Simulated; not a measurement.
## BaMn2As2: which magnetic order is lowest

A self-consistent run ends on one state, which hangs on the start. Several orders of BaMn2As2 are therefore started and their energies compared.

Main program and level: unnamed code; PBE; plane-wave spin-polarised DFT, collinear, default PAW files, self-consistent single point.

**Measured values to reproduce.**

For BaMn2As2, tetragonal 122 structure, isostructural to BaFe2As2 (earlier experiment), “ARPES observation of Mn-pnictide hybridization and negligible band structure renormalization in BaMn2As2 and BaMn2Sb2” (2016, arxiv:1608.06110) quotes earlier work: moment (ordered moment per Mn) 3.9 μB [Literature value cited in the discussion; measurement temperature not given].

Report form: the programs' logs are mostly left out.

In doubt: couplings from runs with rigid moments are approximate, which bears on exchange couplings and what follows from them.

**1. Set-up**

The structure is tetragonal, space group I4/mmm (No. 139). Conventional cell: a = 4.264 Å, b = 4.264 Å, c = 13.381 Å, α = 90.00°, β = 90.00°, γ = 90.00°. Nearest to Ba lie 8 As at 3.54 Å. Mn has 4 As at 2.61 Å nearest. As has 4 Mn at 2.61 Å and 4 Ba at 3.54 Å nearest. Farther neighbours are not listed.

**2. Order 1, typed as ferro ++**

The first start has every moment pointing the same way.

Input file input.yaml:

```yaml
crystal:
  lattice:
    - [-2.1318397545, 2.1318397545, 6.6904855244]
    - [2.1318397545, -2.1318397545, 6.6904855244]
    - [2.1318397545, 2.1318397545, -6.6904855244]
  atoms:
    - { symbol: Ba, position: [0.0, 0.0, 0.0] }
    - { symbol: Mn, position: [0.75, 0.25, 0.5], spin: 3.5 }
    - { symbol: Mn, position: [0.25, 0.75, 0.5], spin: 3.5 }
    - { symbol: As, position: [0.63807672, 0.63807672, 0.0] }
    - { symbol: As, position: [0.36192328, 0.36192328, 0.0] }
magnetization:
  spin_polarized: true
kpoints:
  mp_grid: { grid: [12, 12, 12] }
hamiltonian:
  xc: pbe
scf:
  occupations: { method: fermi_dirac, width: 0.05 }
  lower_state_search: "off"
checkpoint:
  write: ground.run
  compress: false
  write_wavefunctions: false
  write_every: 100000
```

The run is started by

```console
$ dft run input.yaml --threads 4 --pin off --max-ram 8192MiB --backend cpu --events-out ev --progress --plain --runs-dir out
```

The job ended after 19 s (4 threads of Intel Xeon 6975P-C (Granite Rapids), shared host; peak memory 1.4 GiB).

Site moment by atom:

| atom | site moment (μB) |
| --- | --- |
| Ba1 | 0.05 |
| Mn2 | 3.62 |
| Mn3 | 3.62 |
| As4 | -0.06 |
| As5 | -0.06 |

The run ends ferromagnetic, with moments up to 3.62 μB.

**3. Order 2, typed as antiferro +−**

Opposed moments come next; the k mesh has the same density, so that energies compare.

Edit input.yaml of step 2 so:

```diff
@@ -8,3 +8,3 @@
     - { symbol: Mn, position: [0.75, 0.25, 0.5], spin: 3.5 }
-    - { symbol: Mn, position: [0.25, 0.75, 0.5], spin: 3.5 }
+    - { symbol: Mn, position: [0.25, 0.75, 0.5], spin: -3.5 }
     - { symbol: As, position: [0.63807672, 0.63807672, 0.0] }
```

Elapsed: 35 s, on 4 threads; peak memory 1.4 GiB.

Site moment by atom:

| atom | site moment (μB) |
| --- | --- |
| Ba1 | 0.00 |
| Mn2 | 3.70 |
| Mn3 | -3.70 |
| As4 | 0.00 |
| As5 | 0.00 |

The run ends antiferromagnetic, with moments up to 3.70 μB, 154 meV an atom below the first run in free energy.

**4. Order 3, typed as antiferro q=(0,1/2,0) +−+−**

Wavevectors q are in fractions of the reciprocal vectors of the first cell as typed.

The cell is doubled to 10 atoms to hold this order.

input.yaml, the sections that differ from step 3:

```yaml
crystal:
  lattice:
    - [-2.1318397545, 2.1318397545, 6.6904855244]
    - [4.263679509, -4.263679509, 13.3809710488]
    - [2.1318397545, 2.1318397545, -6.6904855244]
  atoms:
    - { symbol: Ba, position: [0.0, 0.0, 0.0] }
    - { symbol: Ba, position: [0.0, 0.5, 0.0] }
    - { symbol: Mn, position: [0.75, 0.125, 0.5], spin: 3.5 }
    - { symbol: Mn, position: [0.75, 0.625, 0.5], spin: -3.5 }
    - { symbol: Mn, position: [0.25, 0.375, 0.5], spin: 3.5 }
    - { symbol: Mn, position: [0.25, 0.875, 0.5], spin: -3.5 }
    - { symbol: As, position: [0.63807672, 0.31903836, 0.0] }
    - { symbol: As, position: [0.63807672, 0.81903836, 0.0] }
    - { symbol: As, position: [0.36192328, 0.18096164, 0.0] }
    - { symbol: As, position: [0.36192328, 0.68096164, 0.0] }
kpoints:
  mp_grid: { grid: [12, 6, 12] }
# magnetization, hamiltonian, scf, checkpoint: as in step 3
```

Elapsed: 76 s, on 4 threads; peak memory 5.1 GiB; 4.9 min of CPU time.

Site moment by atom:

```
atom  site moment (μB)
 Ba1              0.00
 Ba2              0.00
 Mn3              3.71
 Mn4             -3.71
 Mn5              3.71
 Mn6             -3.71
 As7              0.00
 As8              0.00
 As9              0.00
As10              0.00
```

The run ends antiferromagnetic, with moments up to 3.71 μB, 81.2 meV an atom below the first run in free energy.

**5. Order 4, typed as antiferro q=(0,0,1/2) +−+−**

The density is converged from the given moments; the state reached depends on that start.

This order needs a doubled cell of 10 atoms.

This run holds the same structure in another cell (b 14.677 → 7.338 Å, c 7.338 → 14.677 Å).

input.yaml, the sections that differ from step 4:

```yaml
crystal:
  lattice:
    - [-2.1318397545, 2.1318397545, 6.6904855244]
    - [2.1318397545, -2.1318397545, 6.6904855244]
    - [4.263679509, 4.263679509, -13.3809710488]
  atoms:
    - { symbol: Ba, position: [0.0, 0.0, 0.0] }
    - { symbol: Ba, position: [0.0, 0.0, 0.5] }
    - { symbol: Mn, position: [0.75, 0.25, 0.25], spin: 3.5 }
    - { symbol: Mn, position: [0.75, 0.25, 0.75], spin: -3.5 }
    - { symbol: Mn, position: [0.25, 0.75, 0.25], spin: 3.5 }
    - { symbol: Mn, position: [0.25, 0.75, 0.75], spin: -3.5 }
    - { symbol: As, position: [0.63807672, 0.63807672, 0.0] }
    - { symbol: As, position: [0.63807672, 0.63807672, 0.5] }
    - { symbol: As, position: [0.36192328, 0.36192328, 0.0] }
    - { symbol: As, position: [0.36192328, 0.36192328, 0.5] }
kpoints:
  mp_grid: { grid: [12, 12, 6] }
# magnetization, hamiltonian, scf, checkpoint: as in step 4
```

Run time: 47 s. Hardware: 4 threads; peak memory 3.7 GiB.

The run ends antiferromagnetic, with moments up to 3.71 μB, 102 meV an atom below the first run in free energy.

**6. Ranking**

Lowest of the starts tried; no proof of the ground state. Ranking, by row:

```
               typed order        final state  order kept  energy over the lowest (meV an atom)  energy (meV a magnetic atom)  largest moment (μB)  net moment (μB a cell)  atoms
              antiferro +-  antiferromagnetic         yes                                     0                             0                3.702                       0      5
antiferro q=(0,0,1/2) +-+-  antiferromagnetic         yes                                 51.54                         128.9                3.707                       0     10
antiferro q=(0,1/2,0) +-+-  antiferromagnetic         yes                                 72.48                         181.2                3.711                       0     10
                  ferro ++      ferromagnetic         yes                                 153.7                         384.2                3.623                   7.823      5
```

**7. Do the couplings give these energies?**

Couplings from a run on the lowest state (rigid moments), the nearest shells, then any above a tenth of the largest J:

```
 pair  distance (Å)  mean J (meV)  range within the shell (meV)
Mn–Mn          3.01         -51.5                             0
Mn–Mn          4.26         -17.1                             0
Mn–Mn          6.03         0.773                             0
Mn–Mn          6.69         -5.53                             0
Mn–Mn          6.74         0.503                             0
Mn–Mn          7.34        -0.805                             0
Mn–Mn          7.93        -0.637                           1.3
Mn–Mn          8.53         0.265                             0
```

With E = −Σ J e·e over ordered pairs, summed pair by pair out to 11.25 Å, the orders cost (meV a magnetic atom):

```
               typed order  self-consistent  from the couplings
              antiferro +-              0.0                 0.0
antiferro q=(0,0,1/2) +-+-            128.9                77.5
antiferro q=(0,1/2,0) +-+-            181.2               152.5
                  ferro ++            384.2               434.5
```

**8. Summary of results**

```json
{
  "lowest state found": "antiferromagnetic (typed antiferro +−)",
  "largest site moment in that state": "3.70 μB",
  "net moment a cell in that state": "0 μB",
  "next state": "antiferromagnetic, 129 meV a magnetic atom higher"
}
```

What this shows: Of the runs that finished, the antiferromagnetic state from the start «antiferro +−» lies lowest, with moments up to 3.70 μB, 129 meV a magnetic atom below the next, another antiferromagnetic state. The moments on Mn change by no more than 3 % between the orders, so they keep their size. The couplings rank the orders as the self-consistent runs do; the largest miss is 51.3 meV, on an order at 129 meV.

What this leaves open: Only free energies at a smearing of 0.05 eV are compared; with states at the Fermi level the differences shift at zero width. Only 4 distinct collinear end states were compared; further patterns, canted and longer-period orders are not in the ranking. Computed site moments are spin alone, inside a sphere; measured ones hold the orbital part as well. The cell is a computed entry of a database, at its computed volume; whether it is the phase that this substance takes at low temperature was not checked, so the results belong to this structure alone. The program's own search for lower states was off in the run that this rests on.

Computed beside measured:

| quantity | measured | PBE |
| --- | --- | --- |
| moment (Mn) (μB) | 3.9 | 3.70 (-5.1 %) |

Measured values from arxiv:1608.06110 (2016).

Verdict: The moment is off by -5.1 %. No cell relaxation is part of this session.

[Logs and program files are shortened in this print: banners, set-up blocks, solver, clock and traceback lines can be left out without a mark of their own.]

[Logs are printed without paths, hosts, clocks, repeated set-up lines and the standing remarks that a program may print on its own settings, such as how far it seeks lower states.]

[Hosts, paths, dates, database ids (printed as entryN), source tags and the programs' standing remarks are cut or masked in the printed files.]

[Where a cell is said to come from a database of computed structures, the database is the Materials Project.]
